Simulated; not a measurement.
## Ba3SnS (model structure): what the settings do to the optical spectrum

Settings are changed, step by step, from a base run on Ba3SnS (model structure). The cell was made here by substitution or stacking, whether or not such a phase is known. It was built so: All O replaced by S and Pb replaced by Sn in the Pm-3m structure of Ba3PbO.

Program: an electronic-structure code. Level of theory: DFT, PBE, plane-wave PAW, default files, scalar-relativistic, independent-particle optical response without local fields. Results are calculated unless marked as measured.

This is a report of a sequence of runs, with most program output left out.

In doubt: too few empty bands were carried (step 2), so the values of those runs are not to be relied on.

## (1) The structure

Symmetry: Pm-3m, No. 221, cubic system. The conventional cell has a = 5.642 Å, b = 5.642 Å, c = 5.642 Å, α = 90.00°, β = 90.00°, γ = 90.00°. Nearest to Ba lie 2 S at 2.82 Å. Nearest to Sn lie 12 Ba at 3.99 Å. Nearest to S lie 6 Ba at 2.82 Å. All O replaced by S and Pb replaced by Sn in the Pm-3m structure of Ba3PbO. Farther neighbours and most contacts between anions are not listed.

## (2) Relaxation

The structure was built or cut out here, so it is relaxed before any spectrum is computed.

This step: DFT, PBE, plane-wave PAW, default files, scalar-relativistic, relaxation.

input.yaml

```yaml
crystal:
  lattice:
    - [5.64245298, 0.0, 0.0]
    - [0.0, 5.64245298, 0.0]
    - [0.0, 0.0, 5.64245298]
  atoms:
    - { symbol: Ba, position: [0.5, 0.5, 0.0] }
    - { symbol: Ba, position: [0.5, 0.0, 0.5] }
    - { symbol: Ba, position: [0.0, 0.5, 0.5] }
    - { symbol: Sn, position: [0.0, 0.0, 0.0] }
    - { symbol: S, position: [0.5, 0.5, 0.5] }
kpoints:
  mp_grid: { grid: [4, 4, 4] }
scf:
  occupations: { method: fermi_dirac, width: 0.05 }
hamiltonian:
  xc: pbe
  pseudopotentials: { kind: paw }
output:
  forces: true
  stress: true
relax:
  f_tol: 0.02
  max_steps: 50
  cell: {}
```

Launch:

```bash
dft run input.yaml --threads 4 --pin off --max-ram 8192MiB --backend cpu --events-out ev --progress --plain --runs-dir out
```

It took 5.2 s on 4 threads of Arm Neoverse V2, shared host; peak memory 0.58 GiB.

The steps of the relaxation:

```
step  energy less that of the first step (eV)  largest force component (eV/Å)  pressure (GPa)  volume (Å³)
   1                                   0.0000                          0.0000            7.33       179.64
   2                                  -0.6801                          0.0000            1.24       207.21
   3                                  -0.7108                          0.0000            0.28       213.87
   4                                  -0.7127                          0.0000            0.02       215.89
  5*                                  -0.7140                          0.0000            0.02       215.89
```

Relaxation steps marked * repeat the geometry before them on a plane-wave basis chosen anew for their cell, so energy and pressure can jump there.

The run keeps the 48 symmetry operations that it works with, so distortions that break them were not tested.

```
conventional cell, symmetrised  before  after   change
                         a (Å)   5.642  5.999   +6.3 %
                         b (Å)   5.642  5.999   +6.3 %
                         c (Å)   5.642  5.999   +6.3 %
              volume (Å³/atom)   35.93  43.18  +20.2 %
```

The relaxed structure:

```xyz
5
Lattice="5.9990 0.0000 0.0000 0.0000 5.9990 0.0000 0.0000 0.0000 5.9990" Properties=species:S:1:pos:R:3 pbc="T T T"
Ba    2.9995    2.9995    0.0000
Ba    2.9995    0.0000    2.9995
Ba    0.0000    2.9995    2.9995
Sn    0.0000    0.0000    0.0000
S     2.9995    2.9995    2.9995
```

The relaxation ends with a pressure of 0.02 GPa.

## (3) Spectrum

The spectrum is a sum over vertical transitions between filled and empty bands at the fixed density, so many empty bands are needed.

This step: DFT, PBE, plane-wave PAW, default files, scalar-relativistic, independent-particle optical response without local fields.

input.yaml

```yaml
crystal:
  lattice:
    - [5.9989874453, 0.0, 0.0]
    - [0.0, 5.9989874453, 0.0]
    - [0.0, 0.0, 5.9989874453]
  atoms:
    - { symbol: Ba, position: [0.5, 0.5, 0.0] }
    - { symbol: Ba, position: [0.5, 0.0, 0.5] }
    - { symbol: Ba, position: [0.0, 0.5, 0.5] }
    - { symbol: Sn, position: [0.0, 0.0, 0.0] }
    - { symbol: S, position: [0.5, 0.5, 0.5] }
kpoints:
  mp_grid: { grid: [5, 5, 5] }
scf:
  occupations: { method: fermi_dirac, width: 0.05 }
hamiltonian:
  xc: pbe
  pseudopotentials: { kind: paw }
output:
  optics:
    e_range: [0, 22]
    de: 0.05
    sigma: 0.1
    drude_damping: 0.1
    nscf_kmesh: { grid: [8, 8, 8] }
    bands: { spectra_wanted_up_to: 22 }
```

Elapsed: 2.8 min, on 4 threads; peak memory 3.1 GiB; 11 min of CPU time.

Read-outs, printed or worked out from the files:

```
main peak of the optical conductivity above 1 eV, first axis : 15.45 eV
Drude plasma energy, first axis                              : 0.5496 eV
bands summed                                                 : 137
spectra valid up to                                          : 26.21 eV
program's estimate of the k-sum error in Im epsilon          : 0.04 %
electrons in the f-sum                                       : 43.34
```

The Im ε, any direction has structure finer than the step of the table below, so its rows give means over 0.5 eV, whole bins alone (the curve runs from 0.3 to 22 eV). Peaks (eV: height): 1.80: 19.6, 6.65: 5.57.

Table of Im ε, any direction by photon energy; means over each step:

photon energy (eV), Im ε, any direction and a bar:
```
      1.0       14.4 ###########################
      1.5       16.0 ##############################
      2.0       15.3 #############################
      2.5        9.1 #################
      3.0        5.1 #########
      3.5        4.7 #########
      4.0        3.8 #######
      4.5        2.8 #####
      5.0        1.6 ###
      5.5        1.6 ###
      6.0        1.8 ###
      6.5        4.2 ########
      7.0        3.4 ######
      7.5        1.9 ###
      8.0        1.5 ##
      8.5        1.1 ##
      9.0        1.0 #
      9.5        1.0 ##
     10.0        1.0 ##
     10.5        0.6 #
     11.0        0.4 
     11.5        0.3 
     12.0        0.2 
     12.5        0.2 
     13.0        0.3 
     13.5        0.4 
     14.0        1.3 ##
     14.5        1.8 ###
     15.0        2.5 ####
     15.5        2.5 ####
     16.0        1.5 ##
     16.5        1.7 ###
     17.0        2.1 ####
     17.5        1.8 ###
     18.0        1.6 ###
     18.5        1.2 ##
     19.0        1.0 #
     19.5        0.8 #
     20.0        0.9 #
     20.5        0.6 #
     21.0        0.6 #
     21.5        0.5 #
```

## (4) Sum at the mesh points, 7×7×7

How good is the plain sum over mesh points?

input.yaml, as its differences from that of step 3:

```diff
@@ -24,3 +24,4 @@
     drude_damping: 0.1
-    nscf_kmesh: { grid: [8, 8, 8] }
+    nscf_kmesh: { grid: [7, 7, 7] }
+    kdotp_interpolation: "off"
     bands: { spectra_wanted_up_to: 22 }
```

The job ended after 17 s (4 threads; peak memory 0.85 GiB; 65 s of CPU time).

This step gave:

| Item | Value |
| --- | --- |
| Drude plasma energy, first axis | 0.3372 eV |
| bands summed | 125 |
| spectra valid up to | 23.62 eV |
| electrons in the f-sum | 42.21 |

The sum runs over mesh points 0.15 Å⁻¹ apart with no interpolation, so peaks are partly noise of the mesh, and the Drude plasma energy, a sum over the Fermi surface, isn't converged.

The Im ε has structure finer than the step of the table below, so its rows give means over 0.5 eV, whole bins alone (the curve runs from 0.3 to 22 eV). Peaks (eV: height): base run 1.80: 19.6, 6.65: 5.57; sum at the mesh points, 7×7×7 0.60: 24.7, 1.50: 19.3, 2.00: 20.4, 2.35: 12.4, 6.55: 6.10, 7.45: 5.09, 15.45: 3.23.

The runs together. The Im ε by photon energy; means over each step:

```
photon energy (eV)  base run  sum at the mesh points, 7×7×7
               1.0      14.4                           14.1
               1.5      16.0                           16.3
               2.0      15.3                           15.2
               2.5      9.08                           8.92
               3.0      5.09                           5.15
               3.5      4.72                           4.82
               4.0      3.79                           3.76
               4.5      2.81                           2.70
               5.0      1.62                           1.90
               5.5      1.62                           1.45
               6.0      1.77                           1.84
               6.5      4.19                           4.27
               7.0      3.37                           2.58
               7.5      1.91                           3.10
               8.0      1.49                           1.04
               8.5      1.09                          0.877
               9.0     0.951                          0.953
               9.5     0.998                           1.21
              10.0     0.977                          0.961
              10.5     0.596                          0.486
              11.0     0.432                          0.509
              11.5     0.294                          0.249
              12.0     0.186                          0.211
              12.5     0.191                          0.177
              13.0     0.323                          0.335
              13.5     0.425                          0.421
              14.0      1.25                           1.24
              14.5      1.80                           1.74
              15.0      2.52                           2.59
              15.5      2.48                           2.46
              16.0      1.48                           1.49
              16.5      1.67                           1.68
              17.0      2.07                           2.08
              17.5      1.81                           1.77
              18.0      1.64                           1.68
              18.5      1.21                           1.18
              19.0     0.973                          0.969
              19.5     0.788                          0.792
              20.0     0.868                          0.859
              20.5     0.635                          0.663
              21.0     0.574                          0.576
              21.5     0.450                          0.441
```

The Drude plasma energy along the first axis goes from 0.550 to 0.337 eV, in 10 % of the base run's time.

## (5) Norm-conserving files

The geometry of step 3 again, with the potentials and the cutoff changed.

Another family of potentials for the same physics.

This step: DFT, PBE, plane waves, norm-conserving files, scalar-relativistic, independent-particle optical response without local fields.

input.yaml, as its differences from that of step 4:

```diff
@@ -17,3 +17,3 @@
   xc: pbe
-  pseudopotentials: { kind: paw }
+  pseudopotentials: { kind: nc }
 output:
@@ -24,4 +24,3 @@
     drude_damping: 0.1
-    nscf_kmesh: { grid: [7, 7, 7] }
-    kdotp_interpolation: "off"
+    nscf_kmesh: { grid: [8, 8, 8] }
     bands: { spectra_wanted_up_to: 22 }
```

The cutoff isn't typed and follows the default for these files.

The job ended after 4.7 min (4 threads; peak memory 4.4 GiB; 18 min of CPU time).

This step gave:

| Item | Value |
| --- | --- |
| Drude plasma energy, first axis | 0.5486 eV |
| bands summed | 137 |
| spectra valid up to | 26.22 eV |
| electrons in the f-sum | 44.10 |

The Im ε has structure finer than the step of the table below, so its rows give means over 0.5 eV, whole bins alone (the curve runs from 0.3 to 22 eV). Peaks (eV: height): base run 1.80: 19.6, 6.65: 5.57; norm-conserving files 1.80: 19.6, 6.65: 5.62, 15.45: 3.08.

The runs together. The Im ε by photon energy; means over each step:

```
photon energy (eV)  base run  norm-conserving files
               1.0      14.4                   14.4
               1.5      16.0                   16.0
               2.0      15.3                   15.3
               2.5      9.08                   9.09
               3.0      5.09                   5.10
               3.5      4.72                   4.71
               4.0      3.79                   3.80
               4.5      2.81                   2.82
               5.0      1.62                   1.63
               5.5      1.62                   1.62
               6.0      1.77                   1.76
               6.5      4.19                   4.19
               7.0      3.37                   3.40
               7.5      1.91                   1.92
               8.0      1.49                   1.51
               8.5      1.09                   1.08
               9.0     0.951                  0.957
               9.5     0.998                   1.01
              10.0     0.977                  0.975
              10.5     0.596                  0.593
              11.0     0.432                  0.426
              11.5     0.294                  0.282
              12.0     0.186                  0.181
              12.5     0.191                  0.189
              13.0     0.323                  0.327
              13.5     0.425                  0.432
              14.0      1.25                   1.27
              14.5      1.80                   1.83
              15.0      2.52                   2.58
              15.5      2.48                   2.54
              16.0      1.48                   1.52
              16.5      1.67                   1.71
              17.0      2.07                   2.14
              17.5      1.81                   1.86
              18.0      1.64                   1.70
              18.5      1.21                   1.25
              19.0     0.973                   1.01
              19.5     0.788                  0.822
              20.0     0.868                  0.908
              20.5     0.635                  0.668
              21.0     0.574                  0.593
              21.5     0.450                  0.474
```

The conductivity's main peak above 1 eV stays at 15.4 eV and the Drude plasma energy along the first axis hardly moves (0.5496 to 0.5486 eV), at 1.7 times the base run's time.

## (6) All-electron LAPW

The same functional with all electrons and no frozen core.

This step: DFT, PBE, all-electron LAPW, scalar-relativistic, independent-particle optical response without local fields.

input.yaml, as its differences from that of step 5:

```diff
@@ -17,3 +17,3 @@
   xc: pbe
-  pseudopotentials: { kind: nc }
+  pseudopotentials: { kind: all_electron, lapw: {} }
 output:
```

Run time: 85 s. Hardware: 4 threads; peak memory 1.3 GiB; 5.6 min of CPU time.

Numbers from this step:

- Drude plasma energy, first axis: 0.3675 eV
- bands summed: 177
- spectra valid up to: 27.55 eV
- electrons in the f-sum: 73.20

The sum runs over mesh points 0.13 Å⁻¹ apart with no interpolation, so peaks are partly noise of the mesh, and the Drude plasma energy, a sum over the Fermi surface, isn't converged.

The Im ε has structure finer than the step of the table below, so its rows give means over 0.5 eV, whole bins alone (the curve runs from 0.3 to 22 eV). Peaks (eV: height): base run 1.80: 19.6, 6.65: 5.57; all-electron LAPW 0.55: 26.9, 1.80: 24.9, 2.10: 15.2, 2.45: 12.5, 6.60: 5.72.

The runs together. Table of Im ε by photon energy; means over each step:

```
photon energy (eV)  base run  all-electron LAPW
               1.0      14.4               14.0
               1.5      16.0               15.6
               2.0      15.3               15.9
               2.5      9.08               8.78
               3.0      5.09               4.95
               3.5      4.72               4.88
               4.0      3.79               3.61
               4.5      2.81               3.04
               5.0      1.62               1.40
               5.5      1.62               1.76
               6.0      1.77               1.77
               6.5      4.19               4.12
               7.0      3.37               3.35
               7.5      1.91               2.20
               8.0      1.49               1.06
               8.5      1.09               1.25
               9.0     0.951               1.06
               9.5     0.998              0.977
              10.0     0.977              0.825
              10.5     0.596              0.709
              11.0     0.432              0.403
              11.5     0.294              0.305
              12.0     0.186              0.165
              12.5     0.191              0.192
              13.0     0.323              0.336
              13.5     0.425              0.416
              14.0      1.25               1.25
              14.5      1.80               1.82
              15.0      2.52               2.54
              15.5      2.48               2.45
              16.0      1.48               1.44
              16.5      1.67               1.70
              17.0      2.07               2.06
              17.5      1.81               1.81
              18.0      1.64               1.63
              18.5      1.21               1.23
              19.0     0.973              0.948
              19.5     0.788              0.785
              20.0     0.868              0.865
              20.5     0.635              0.663
              21.0     0.574              0.559
              21.5     0.450              0.459
```

The Drude plasma energy along the first axis goes from 0.550 to 0.367 eV, in 51 % of the base run's time. Part of this change is the error of a sum at mesh points without interpolation, not the method.

## (7) The ladder

Times are for 4 threads of Arm Neoverse V2, shared host. Results by setting:

```
no.                                              run  Drude plasma energy, first axis (eV)     time  memory (GiB)
  1                                         spectrum                                0.5496  2.8 min           3.1
  2  sum at the mesh points, 7×7×7 (k not converged)                                0.3372     17 s          0.85
  3                            norm-conserving files                                0.5486  4.7 min           4.4
  4              all-electron LAPW (k not converged)                                0.3675     85 s           1.3
```

## (8) Results

| Item | Value |
| --- | --- |
| main peak of the optical conductivity above 1 eV, first axis | 15.4 eV |
| Drude plasma energy, first axis | 0.550 eV |

The Drude plasma energy along the first axis moves most in “sum at the mesh points, 7×7×7” (-39 %) and “all-electron LAPW” (-33 %, partly through the sum over k). It changes by under 1 % in “norm-conserving files”. Along x the bare Drude plasma energy is 0.5 eV; Re ε first rises through zero at 3.30 eV, higher, since interband strength adds to the carriers'. Im ε is 4.0 there, so the loss peak at that energy is weak. Across the runs of step 7 the Drude plasma energy, first axis runs from 0.337 eV (sum at the mesh points, 7×7×7 (k not converged)) to 0.550 eV (spectrum), while the wall time spans a factor of 16. In the base run ε includes the program's bounded estimate of what the bands above those summed add. The carriers' damping of 0.1 eV is typed, not computed; at 0.8 eV the carriers give 0 % of Im ε along the first axis; the rest comes from the sum over bands, which at low energy also holds close bands and the noise of the mesh. Spin-orbit coupling is left out although heavy atoms are present. The cell grew by 20 % in the relaxation, which can come from the guessed start or, where layers or molecules are weakly bound, from the missing dispersion term; a larger cell lowers ε. The gap is so small that the smearing puts carriers across it; at a true gap they would be absent, and excitons are missing too. The Fermi-Dirac width of 0.05 eV acts as an electron temperature of 580 K in the carriers' term.

[Logs are printed without paths, hosts, clocks, repeated set-up lines and the standing remarks that a program may print on its own settings, such as how far it seeks lower states.]

[Hosts, paths, dates, database ids (printed as entryN), source tags and the programs' standing remarks are cut or masked in the printed files.]
